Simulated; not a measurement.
# Charge state −1 of Ru_Al in AlH3 (R-3c)

Aim: the structure, spin and electronic states of Ru_Al in AlH3 (R-3c) with charge −1. The model is a cell of 64 host atoms with 1 Al taken out and 1 Ru put in.

Method: plane-wave PAW DFT, PBEsol and r2SCAN; relaxation and single points of a defect supercell at fixed charge in a uniform background.

## 1. Starting point

The cell holds 64 atoms: 15 Al, 48 H and 1 Ru. Its edges and angles: a = 9.317 Å, b = 9.317 Å, c = 9.317 Å, α = 55.6°, β = 55.6°, γ = 55.6°. It derives from AlH3 (space group R-3c). Nearest the centre at fractional (0.500, 0.500, 0.500): Ru58 at 0.00 Å, H56 at 1.72 Å, H23 at 1.72 Å, H28 at 1.72 Å, H43 at 1.72 Å, H13 at 1.72 Å, H38 at 1.72 Å, H27 at 3.09 Å. The cell carries charge −1.

Known beforehand: the electronic dielectric constant, (4.97, 4.97, 5.17), and the static one, (11.61, 11.61, 14.44), computed on the host (DFPT, PBEsol).

The cell's shortest repeat is 8.7 Å.

Spin is on, and the cell's moment is fixed at 2 μB.

## 2. Relaxation, PBEsol

Random displacements of about 0.08 Å break the site symmetry at the start, so that the relaxation can reach a distorted minimum if there is one. Forces are taken at the zone centre alone. The cell holds 1 electron more than the neutral one, with a uniform background that keeps it neutral on the whole. The moment is locked at 2 μB to get this spin state; other moments, where tried, are runs of their own.

Contents of qm1_M2.relax/input.yaml:

```yaml
crystal:
  lattice:
    - [4.34545329, 2.50884866, 7.8504545]
    - [-4.34545329, 2.50884866, 7.8504545]
    - [0.0, -5.01769722, 7.85045453]
  atoms:
    - { symbol: Al, position: [0.25, 0.25, 0.25] }
    - { symbol: Al, position: [0.0, 0.0, 0.0] }
    - { symbol: H, position: [0.20120597, 0.375, 0.04879403] }
    - { symbol: H, position: [0.375, 0.04879403, 0.20120597] }
    - { symbol: H, position: [0.45120597, 0.29879403, 0.125] }
    - { symbol: H, position: [0.125, 0.45120597, 0.29879403] }
    - { symbol: H, position: [0.29879403, 0.125, 0.45120597] }
    - { symbol: H, position: [0.04879403, 0.20120597, 0.375] }
    - { symbol: Al, position: [0.25, 0.25, 0.75] }
    - { symbol: Al, position: [0.0, 0.0, 0.5] }
    - { symbol: H, position: [0.20120597, 0.375, 0.54879403] }
    - { symbol: H, position: [0.375, 0.04879403, 0.70120597] }
    - { symbol: H, position: [0.45120597, 0.29879403, 0.625] }
    - { symbol: H, position: [0.125, 0.45120597, 0.79879403] }
    - { symbol: H, position: [0.29879403, 0.125, 0.95120597] }
    - { symbol: H, position: [0.04879403, 0.20120597, 0.875] }
    - { symbol: Al, position: [0.25, 0.75, 0.25] }
    - { symbol: Al, position: [0.0, 0.5, 0.0] }
    - { symbol: H, position: [0.20120597, 0.875, 0.04879403] }
    - { symbol: H, position: [0.375, 0.54879403, 0.20120597] }
    - { symbol: H, position: [0.45120597, 0.79879403, 0.125] }
    - { symbol: H, position: [0.125, 0.95120597, 0.29879403] }
    - { symbol: H, position: [0.29879403, 0.625, 0.45120597] }
    - { symbol: H, position: [0.04879403, 0.70120597, 0.375] }
    - { symbol: Al, position: [0.25, 0.75, 0.75] }
    - { symbol: Al, position: [0.0, 0.5, 0.5] }
    - { symbol: H, position: [0.20120597, 0.875, 0.54879403] }
    - { symbol: H, position: [0.375, 0.54879403, 0.70120597] }
    - { symbol: H, position: [0.45120597, 0.79879403, 0.625] }
    - { symbol: H, position: [0.125, 0.95120597, 0.79879403] }
    - { symbol: H, position: [0.29879403, 0.625, 0.95120597] }
    - { symbol: H, position: [0.04879403, 0.70120597, 0.875] }
    - { symbol: Al, position: [0.75, 0.25, 0.25] }
    - { symbol: Al, position: [0.5, 0.0, 0.0] }
    - { symbol: H, position: [0.70120597, 0.375, 0.04879403] }
    - { symbol: H, position: [0.875, 0.04879403, 0.20120597] }
    - { symbol: H, position: [0.95120597, 0.29879403, 0.125] }
    - { symbol: H, position: [0.625, 0.45120597, 0.29879403] }
    - { symbol: H, position: [0.79879403, 0.125, 0.45120597] }
    - { symbol: H, position: [0.54879403, 0.20120597, 0.375] }
    - { symbol: Al, position: [0.75, 0.25, 0.75] }
    - { symbol: Al, position: [0.5, 0.0, 0.5] }
    - { symbol: H, position: [0.70120597, 0.375, 0.54879403] }
    - { symbol: H, position: [0.875, 0.04879403, 0.70120597] }
    - { symbol: H, position: [0.95120597, 0.29879403, 0.625] }
    - { symbol: H, position: [0.625, 0.45120597, 0.79879403] }
    - { symbol: H, position: [0.79879403, 0.125, 0.95120597] }
    - { symbol: H, position: [0.54879403, 0.20120597, 0.875] }
    - { symbol: Al, position: [0.75, 0.75, 0.25] }
    - { symbol: Al, position: [0.5, 0.5, 0.0] }
    - { symbol: H, position: [0.70120597, 0.875, 0.04879403] }
    - { symbol: H, position: [0.875, 0.54879403, 0.20120597] }
    - { symbol: H, position: [0.95120597, 0.79879403, 0.125] }
    - { symbol: H, position: [0.625, 0.95120597, 0.29879403] }
    - { symbol: H, position: [0.79879403, 0.625, 0.45120597] }
    - { symbol: H, position: [0.54879403, 0.70120597, 0.375] }
    - { symbol: Al, position: [0.75, 0.75, 0.75] }
    - { symbol: Ru, position: [0.5, 0.5, 0.5], spin: 2.0 }
    - { symbol: H, position: [0.70120597, 0.875, 0.54879403] }
    - { symbol: H, position: [0.875, 0.54879403, 0.70120597] }
    - { symbol: H, position: [0.95120597, 0.79879403, 0.625] }
    - { symbol: H, position: [0.625, 0.95120597, 0.79879403] }
    - { symbol: H, position: [0.79879403, 0.625, 0.95120597] }
    - { symbol: H, position: [0.54879403, 0.70120597, 0.875] }
  host:
    repeats: [2, 2, 2]
    atoms:
      - { symbol: Al, position: [0.5, 0.5, 0.5] }
      - { symbol: Al, position: [0.0, 0.0, 0.0] }
      # ... 6 more atoms of the perfect host
total_charge: -1
basis:
  ecutwfc: 420
  xc_grid: 2
hamiltonian:
  xc: pbesol
kpoints:
  mp_grid: { grid: [1, 1, 1] }
magnetization:
  spin_polarized: true
  initial_magnetization: 2
  spin_locking: { lock_magnetization: hard }
scf:
  occupations: { method: fixed }
  max_iter: 100
output:
  forces: true
  charged_corrections:
    epsilon: [4.97, 4.97, 5.17]
    static_epsilon: [11.61, 11.61, 14.44]
    defect_position: [0.5, 0.5, 0.5]
relax:
  f_tol: 0.01
  max_steps: 80
  random_displacement: { amplitude: 0.08, seed: 7911 }
checkpoint:
  write: "../qm1_M2.relax.run"
  compress: false
  write_wavefunctions: true
  write_every: 100000
```

Command:

```bash
dft run input.yaml --threads 2 --pin off --max-ram 3768MiB --backend cpu --events-out ev --progress --plain --runs-dir out
```

Numbers of over 12 decimals in the logs are rounded to 6 here.

The log of the run:

```text
[... repeated set-up lines and file paths are left out, and long positions are rounded to six places ...]
Engine: dft, aarch64-unknown-linux-gnu
Pseudopotentials: kind: paw
Pseudopotential: Al, paw, valence charge 3, recommended cutoff 420 eV (normal), Al.paw
Pseudopotential: H, paw, valence charge 1, recommended cutoff 420 eV (normal), H.paw
Pseudopotential: Ru, paw, valence charge 16, recommended cutoff 420 eV (normal), Ru.paw
Functional definition: PBEsol
  exchange = pbesol_x
  correlation = pbesol_c
Crystal: 64 atoms, lattice volume = 513.518 Å³
Basis set: ecut = 420 eV, 10017 PW (Γ), exchange–correlation on 128×128×128 points (8 copies of the dense FFT grid, shifted against one another)
Bands: 120, of which v1, the nominal top of the filled ones, is band 55 counted from 1 (54 counted from 0)
Symmetry: 1 space group operations
k-points: 1
Non-local potential: Al, projectors of the file, l = 0: 2, l = 1: 2, l = 2: 1
Non-local potential: H, projectors of the file, l = 0: 2, l = 1: 1
Non-local potential: Ru, projectors of the file, l = 0: 3, l = 1: 2, l = 2: 2, l = 3: 1
PAW form: soft (Blöchl's): semilocal exchange-correlation on the pseudo side does not see the compensation charge
PAW frozen core: Al, regenerated for the run's functional, and the local potential with it (the file was generated under x = pbe(κ = 0.804, μ = 0.219515), c = pbe(β = 0.066725))
PAW frozen core: Ru, regenerated for the run's functional, and the local potential with it (the file was generated under x = pbe(κ = 0.804, μ = 0.219515), c = pbe(β = 0.066725))
PAW one-centre angular grid: Al, 110 points (default); XC on 64 Gauss nodes
PAW one-centre angular grid: H, 110 points (default); XC on 64 Gauss nodes
PAW one-centre angular grid: Ru, 590 points (default); XC on 64 Gauss nodes
Initial density: superposition of atomic densities (chi_scale 0.1, normalization cell, long waves kept (reshape's long-wave potential 0.10 eV rms))
Starting moments: Σ|m| = 2 μB on 1 of 64 sites
Initial wavefunctions: pseudopotential atomic-orbital guess
Functional: x = pbesol(κ = 0.804, μ = 0.123457), c = pbesol(β = 0.046)
SCF iter   1: F=—  HF=-14455.971589 eV  |F-HF|=—  |Δ(HF+E_count)|=         —  Δρ=9.06e-2 (↑9.06e-2 ↓5.94e-2)  dr2=2.58e2  dr2_m=1.94e0  M=2.000 μB ∫|m|=2.060 μB  β_m=0.30  ethr=3.10e-3  ⟨swp⟩=6.0  Hψ=873  notcnv=0  defer=119
preconditioner: auto → Resta (q_TF=auto, 2.110 Å⁻¹)  ε∞=3.0  [insulator: Δε(μ)=0.051 eV  Ē_g=11.844 eV  n_scr=70 (ndim 8)  ℏωp=16.5 eV  f_vac=0.000  ε∞_Penn≈3.0]
spin=Collinear: Resta preconditioning applied to the charge; magnetization (m = ρ↑ − ρ↓) channel mixes plain (no charge-response kernel on spin).
SCF iter   2: F=—  HF=-14440.890720 eV  |F-HF|=—  |Δ(HF+E_count)|=    1.51e1  Δρ=5.31e-2 (↑3.86e-2 ↓5.31e-2)  dr2=7.97e1  dr2_m=6.75e-1  M=2.000 μB ∫|m|=2.031 μB  β_m=0.26  ethr=3.10e-3  ⟨swp⟩=4.0  Hψ=524  notcnv=0  defer=122
SCF iter   3: F=—  HF=-14430.103292 eV  |F-HF|=—  |Δ(HF+E_count)|=    1.08e1  Δρ=2.84e-2 (↑2.67e-2 ↓2.84e-2)  dr2=1.44e1  dr2_m=2.65e-1  M=2.000 μB ∫|m|=2.043 μB  β_m=0.37  ethr=3.10e-3  ⟨swp⟩=3.0  Hψ=387  notcnv=0  defer=124
SCF iter   4: F=—  HF=-14427.847629 eV  |F-HF|=—  |Δ(HF+E_count)|=    2.26e0  Δρ=2.09e-2 (↑2.09e-2 ↓1.33e-2)  dr2=6.69e0  dr2_m=3.65e-1  M=2.000 μB ∫|m|=2.221 μB  β_m=0.52  ethr=3.10e-3  ⟨swp⟩=3.5  Hψ=366  notcnv=0  defer=120
SCF iter   5: F=—  HF=-14427.067187 eV  |F-HF|=—  |Δ(HF+E_count)|=   7.80e-1  Δρ=1.10e-2 (↑1.10e-2 ↓6.83e-3)  dr2=3.09e0  dr2_m=1.98e-1  M=2.000 μB ∫|m|=2.300 μB  β_m=0.58  ethr=3.10e-3  ⟨swp⟩=3.0  Hψ=369  notcnv=0  defer=123
SCF iter   6: F=—  HF=-14426.821940 eV  |F-HF|=—  |Δ(HF+E_count)|=   2.45e-1  Δρ=8.47e-3 (↑8.47e-3 ↓4.21e-3)  dr2=1.55e0  dr2_m=1.11e-1  M=2.000 μB ∫|m|=2.265 μB  β_m=0.66  ethr=2.81e-3  ⟨swp⟩=1.5  Hψ=126  notcnv=0  defer=117
SCF iter   7: F=—  HF=-14426.643405 eV  |F-HF|=—  |Δ(HF+E_count)|=   1.79e-1  Δρ=4.32e-3 (↑4.32e-3 ↓1.84e-3)  dr2=2.59e-1  dr2_m=3.25e-2  M=2.000 μB ∫|m|=2.202 μB  β_m=0.83  ethr=1.41e-3  ⟨swp⟩=2.0  Hψ=261  notcnv=0  defer=121
SCF iter   8: F=—  HF=-14426.648942 eV  |F-HF|=—  |Δ(HF+E_count)|=   5.54e-3  Δρ=1.71e-3 (↑1.63e-3 ↓1.71e-3)  dr2=1.81e-1  dr2_m=1.82e-3  M=2.000 μB ∫|m|=2.137 μB  β_m=0.86  ethr=2.35e-4  ⟨swp⟩=3.0  Hψ=224  notcnv=0  defer=126
SCF iter   9: F=—  HF=-14426.627274 eV  |F-HF|=—  |Δ(HF+E_count)|=   2.17e-2  Δρ=8.79e-4 (↑8.79e-4 ↓5.39e-4)  dr2=2.25e-2  dr2_m=4.73e-4  M=2.000 μB ∫|m|=2.148 μB  β_m=0.77  ethr=1.65e-4  ⟨swp⟩=2.0  Hψ=259  notcnv=0  defer=124
SCF iter  10: F=—  HF=-14426.624692 eV  |F-HF|=—  |Δ(HF+E_count)|=   2.58e-3  Δρ=3.93e-4 (↑1.24e-4 ↓3.93e-4)  dr2=3.56e-4  dr2_m=2.39e-4  M=2.000 μB ∫|m|=2.152 μB  β_m=0.89  ethr=2.05e-5  ⟨swp⟩=2.0  Hψ=138  notcnv=0  defer=124
SCF iter  11: F=—  HF=-14426.625081 eV  |F-HF|=—  |Δ(HF+E_count)|=   3.89e-4  Δρ=2.27e-4 (↑9.74e-5 ↓2.27e-4)  dr2=3.39e-4  dr2_m=6.27e-5  M=2.000 μB ∫|m|=2.152 μB  β_m=0.93  ethr=3.23e-7  ⟨swp⟩=2.0  Hψ=235  notcnv=0  defer=122
SCF iter  12: F=—  HF=-14426.625091 eV  |F-HF|=—  |Δ(HF+E_count)|=   9.87e-6  Δρ=9.27e-5 (↑2.31e-5 ↓9.27e-5)  dr2=2.60e-5  dr2_m=1.11e-5  M=2.000 μB ∫|m|=2.151 μB  β_m=0.94  ethr=3.08e-7  ⟨swp⟩=2.0  Hψ=235  notcnv=0  defer=123
SCF iter  13: F=—  HF=-14426.625096 eV  |F-HF|=—  |Δ(HF+E_count)|=   4.77e-6  Δρ=5.20e-5 (↑9.46e-6 ↓5.20e-5)  dr2=1.44e-5  dr2_m=2.93e-6  M=2.000 μB ∫|m|=2.151 μB  β_m=0.93  ethr=2.36e-8  ⟨swp⟩=2.5  Hψ=295  notcnv=0  defer=123
SCF iter  14: F=—  HF=-14426.625096 eV  |F-HF|=—  |Δ(HF+E_count)|=   4.43e-7  Δρ=2.54e-5 (↑7.03e-6 ↓2.54e-5)  dr2=5.66e-6  dr2_m=6.85e-7  M=2.000 μB ∫|m|=2.151 μB  β_m=0.96  ethr=1.31e-8  ⟨swp⟩=1.5  Hψ=177  notcnv=0  defer=123
SCF iter  15: F=—  HF=-14426.625095 eV  |F-HF|=—  |Δ(HF+E_count)|=   3.17e-7  Δρ=1.41e-5 (↑1.55e-6 ↓1.41e-5)  dr2=4.38e-7  dr2_m=2.32e-7  M=2.000 μB ∫|m|=2.151 μB  β_m=0.95  ethr=2.27e-9  ⟨swp⟩=4.5  Hψ=579  notcnv=0
SCF iter  16: F=-14426.625095 eV  HF=-14426.625095 eV  |F-HF|=9.38e-9  |Δ(HF+E_count)|=   6.70e-9  Δρ=4.42e-6 (↑5.70e-7 ↓4.42e-6)  dr2=4.07e-8  dr2_m=2.37e-8  M=2.000 μB ∫|m|=2.151 μB  ethr=3.99e-10  ⟨swp⟩=3.5  Hψ=470  notcnv=0
SCF 1 converged in 16 iterations: F = -14426.625095 eV  dr2 = 4.07e-8
  greatest PAW one-centre occupation: 0.999 electrons in one spin orbital (limit 2), on the Ru atom at site 57 (counted from 0), in its partial waves of l = 0
relax step   1: F+E_penalty+E_count = -14426.62509530 eV  Δ(F+E_penalty+E_count) = +0.000e0 eV  max|allowed force component| = 1.747e0 eV/Å  Δτ_max = 0.0000 Å  (16 SCF iters, dr2 threshold 2.50e-6 eV, accepted)
[...]
relax step  22: F+E_penalty+E_count = -14428.43065349 eV  Δ(F+E_penalty+E_count) = +1.544e-2 eV  max|allowed force component| = 2.405e-1 eV/Å  Δτ_max = 0.1161 Å  (7 SCF iters, dr2 threshold 7.68e-5 eV, rejected (line search))
relax step  23: F+E_penalty+E_count = -14428.45790148 eV  Δ(F+E_penalty+E_count) = -1.181e-2 eV  max|allowed force component| = 1.342e-1 eV/Å  Δτ_max = 0.0555 Å  (9 SCF iters, accepted)
relax step  24: F+E_penalty+E_count = -14428.44708318 eV  Δ(F+E_penalty+E_count) = +1.082e-2 eV  max|allowed force component| = 3.276e-1 eV/Å  Δτ_max = 0.1000 Å  (7 SCF iters, dr2 threshold 4.14e-6 eV, rejected (line search))
relax step  25: F+E_penalty+E_count = -14428.46125136 eV  Δ(F+E_penalty+E_count) = -3.350e-3 eV  max|allowed force component| = 2.288e-2 eV/Å  Δτ_max = 0.0399 Å  (8 SCF iters, accepted)
SCF iter   1: F=—  HF=-14428.461402 eV  |F-HF|=—  |Δ(HF+E_count)|=         —  Δρ=3.65e-4 (↑3.65e-4 ↓3.35e-4)  dr2=1.08e-3  dr2_m=1.51e-4  M=2.000 μB ∫|m|=2.153 μB  β_m=0.30  ethr=1.47e-5  ⟨swp⟩=5.0  Hψ=434  notcnv=0  defer=126
SCF iter   2: F=—  HF=-14428.461260 eV  |F-HF|=—  |Δ(HF+E_count)|=   1.42e-4  Δρ=2.50e-4 (↑2.50e-4 ↓2.38e-4)  dr2=4.58e-4  dr2_m=7.90e-5  M=2.000 μB ∫|m|=2.153 μB  β_m=0.59  ethr=9.81e-7  ⟨swp⟩=1.5  Hψ=258  notcnv=0  defer=120
SCF iter   3: F=—  HF=-14428.461201 eV  |F-HF|=—  |Δ(HF+E_count)|=   5.85e-5  Δρ=7.80e-5 (↑5.63e-5 ↓7.80e-5)  dr2=1.27e-4  dr2_m=3.35e-6  M=2.000 μB ∫|m|=2.153 μB  β_m=0.52  ethr=4.17e-7  ⟨swp⟩=2.0  Hψ=230  notcnv=0  defer=119
SCF iter   4: F=—  HF=-14428.461183 eV  |F-HF|=—  |Δ(HF+E_count)|=   1.88e-5  Δρ=3.08e-5 (↑2.43e-5 ↓3.08e-5)  dr2=1.30e-5  dr2_m=9.97e-7  M=2.000 μB ∫|m|=2.153 μB  β_m=0.57  ethr=1.16e-7  ⟨swp⟩=2.0  Hψ=210  notcnv=0  defer=118
SCF iter   5: F=—  HF=-14428.461436 eV  |F-HF|=—  |Δ(HF+E_count)|=   2.54e-4  Δρ=9.40e-6 (↑5.64e-6 ↓9.40e-6)  dr2=4.59e-7  dr2_m=1.57e-7  M=2.000 μB ∫|m|=2.153 μB  β_m=0.72  ethr=1.18e-8  ⟨swp⟩=2.0  Hψ=212  notcnv=0  defer=118
iter 6 did not close the SCF: its close was put off for a magnetic moment that had not settled (scf_convergence_deferred on its scf_iter line)
SCF iter   6: F=-14428.461436 eV  HF=-14428.461436 eV  |F-HF|=7.15e-9  |Δ(HF+E_count)|=   1.18e-7  Δρ=2.93e-6 (↑1.37e-6 ↓2.93e-6)  dr2=2.62e-8  dr2_m=1.59e-8  M=2.000 μB ∫|m|=2.153 μB  β_m=0.86  ethr=9.09e-11  ⟨swp⟩=4.0  Hψ=578  notcnv=0
SCF iter   7: F=-14428.461436 eV  HF=-14428.461436 eV  |F-HF|=5.93e-10  |Δ(HF+E_count)|=   1.80e-8  Δρ=5.29e-7 (↑2.63e-7 ↓5.29e-7)  dr2=1.58e-9  dr2_m=4.87e-10  M=2.000 μB ∫|m|=2.153 μB  ethr=2.38e-11  ⟨swp⟩=2.0  Hψ=535  notcnv=0
SCF 26 converged in 7 iterations: F = -14428.461436 eV  dr2 = 1.58e-9
relax step  26: F+E_penalty+E_count = -14428.46143644 eV  Δ(F+E_penalty+E_count) = -1.851e-4 eV  max|allowed force component| = 7.311e-3 eV/Å  Δτ_max = 0.0102 Å  (7 SCF iters, accepted)
NSCF: frozen V_eff on 1 k-points
the band table was solved once a step of the walk had ended and its energy, with any forces and stress, was formed, with the checks that follow a solve (1619 applications of the Hamiltonian). They found nothing against the state; [...]
SCF converged after 7 iterations
Stability checked in part: among states of this total moment the steps that led to this state did not find it unstable. No probe was made; neither looks for a lower state of another moment (fixed_total_moment; see scf.lower_state_search)
Magnetization: 2.0000 μB (56.0000 up, 54.0000 down)
Absolute magnetization: 2.1486 μB (∫|ρ↑−ρ↓|, with the PAW one-centre terms)
Spin contamination: 0.0034 ħ² per cell (⟨S²⟩ above its minimum at these occupations)
Per-site moments (μB) at R_I (Å): [(0.015454, 0.715719), (0.022632, 0.709656), (0.00634775, 0.717761), [... 61 left out ...]
Free energy (F): -14428.461436 eV
Harris-Foulkes:  -14428.461436 eV  (|F-HF|=5.93e-10)
Internal energy: -14428.461436 eV  (E = F + TS)
E sigma→0 (E₀):  -14428.461436 eV
Fermi energy:    3.736645 (↑ 4.413337, ↓ 2.398639) eV
--- Per-component energies (eV) ---
  E_band       = -488.584621
  E_kinetic    = 1545.058872
  E_local      = -4004.970403  (includes V_loc(G=0)·N_el)
  E_nonlocal   = 564.798786
  E_hartree    = 1479.827644
  E_xc         = -1217.156681
  E_vxc        = -1245.778879  (∫ρ·V_xc dr)
  E_paw        = -10244.594867  (= ΣΔE_a)
  E_vpaw       = -307.287367  (= ΣTr[D̂ρ^β])
  E_aug_tail   = -0.060161  (compensation charges beyond the density's cutoff)
  E_ewald      = -2551.905008
  E_core_change = 0.540381  (= ΣΔE_core)
  E_smearing   = -0.000000  (= −TS)
  E_closure    = -0.000000  (closes the sum)
  E_deformation_potential = -10.989317  (in the stress; not in F)
  Σ components = -14428.461436   (vs F -14428.461436, Δ=0.00e0)
--- Forces (eV/Å), atoms counted from 1 ---
  atom   1  Al    -0.00076984    -0.00023102     0.00094688
  atom   2  Al     0.00093581     0.00328346     0.00150106
  [... 10 atoms left out ...]
  atom  13  H     -0.00180323     0.00069793    -0.00226940
  [... 9 atoms left out ...]
  atom  23  H      0.00066636     0.00016196    -0.00155348
  [... 3 atoms left out ...]
  atom  27  H     -0.00006541    -0.00019851    -0.00021945
  atom  28  H     -0.00065071    -0.00130354     0.00731118
  [... 9 atoms left out ...]
  atom  38  H     -0.00012234    -0.00252562     0.00235484
  [... 4 atoms left out ...]
  atom  43  H     -0.00130929     0.00213301    -0.00215345
  [... 4 atoms left out ...]
  atom  48  H      0.00095120     0.00097532     0.00022501
  [... 3 atoms left out ...]
  atom  52  H      0.00148007     0.00052011    -0.00155076
  [... 3 atoms left out ...]
  atom  56  H     -0.00113596     0.00104561    -0.00139577
  [... 1 atom left out ...]
  atom  58  Ru     0.00165590    -0.00658271     0.00052906
  [... 6 atoms left out ...]
  max |Σ_I F_I| component: 1.68e-5 eV/Å
--- Charged-cell corrections in eV (Makov–Payne, q = -1.000 e, ε = [11.610, 11.610, 14.440]) ---
  F (periodic)     = -14428.461436  (uncorrected; the corrections below are reported, never added to it)
  E_corr1          = +0.207983  (monopole, q²α_M/2ε̄L, of the cell on which ε is isotropic)
  F Makov-Payne    = -14428.253453  (F + E_corr1; no measured alignment; for a localised charge, not one spread in a band: unchecked)
  no potential alignment in this run, which stands beside a crystal: run the host's input off dft write-host-input, and read the two finished runs by dft place-levels (neither reads a slab, a wire or a sheet, whose cell leaves a vacuum)
--- Band table (eV) ---
  k-point 0 ↑: bands = ["-69.2176", "-39.5083", "-39.4120", "-38.9368", [... 112 left out ...] "13.2677", "13.3026", "13.5701", "13.7403"]
  k-point 0 ↓: bands = ["-68.7680", "-38.9062", "-38.8020", "-38.7273", [... 112 left out ...] "13.3062", "13.3529", "13.6715", "13.8075"]
--- Relaxed structure (26 steps of the walk, 20 accepted, 0 SCFs on fresh bases) ---
  F+E_penalty+E_count = -14428.46143644 eV   max|allowed force component| = 7.311e-3 eV/Å
  atoms:
    - { symbol: Al, position: [0.249491, 0.248632, 0.252563] }
    - { symbol: Al, position: [0.002924, -0.002968, -0.000404] }
    [... 10 atoms left out ...]
    - { symbol: H, position: [0.467398, 0.304214, 0.624985] }
    [... 9 atoms left out ...]
    - { symbol: H, position: [0.313503, 0.635069, 0.450588] }
    [... 3 atoms left out ...]
    - { symbol: H, position: [0.197812, 0.894861, 0.545455] }
    - { symbol: H, position: [0.350823, 0.535288, 0.697138] }
    [... 9 atoms left out ...]
    - { symbol: H, position: [0.575444, 0.445257, 0.323623] }
    [... 4 atoms left out ...]
    - { symbol: H, position: [0.712577, 0.377242, 0.540696] }
    [... 4 atoms left out ...]
    - { symbol: H, position: [0.546136, 0.199328, 0.896199] }
    [... 3 atoms left out ...]
    - { symbol: H, position: [0.881281, 0.538916, 0.205813] }
    [... 3 atoms left out ...]
    - { symbol: H, position: [0.532942, 0.716795, 0.377333] }
    [... 1 atom left out ...]
    - { symbol: Ru, position: [0.512481, 0.505647, 0.494976] }
    [... 6 atoms left out ...]
```

The job ended after 2.7 min (2 threads of Arm Neoverse V2, shared host; peak memory 0.75 GiB; 5.3 min of CPU time).

(Part 1 of 2 ends here.)

[Logs are printed without paths, hosts, clocks, repeated set-up lines and the standing remarks that a program may print on its own settings, such as how far it seeks lower states.]

[Hosts, paths, dates, database ids (printed as entryN), source tags and the programs' standing remarks are cut or masked in the printed files.]

[A defect's name tells the site on which it was built; relaxed atoms can leave that site.]

[For some hosts the program warned that the k-mesh of the response run may be too coarse for force constants and the static dielectric constant; such warnings are not shown here.]
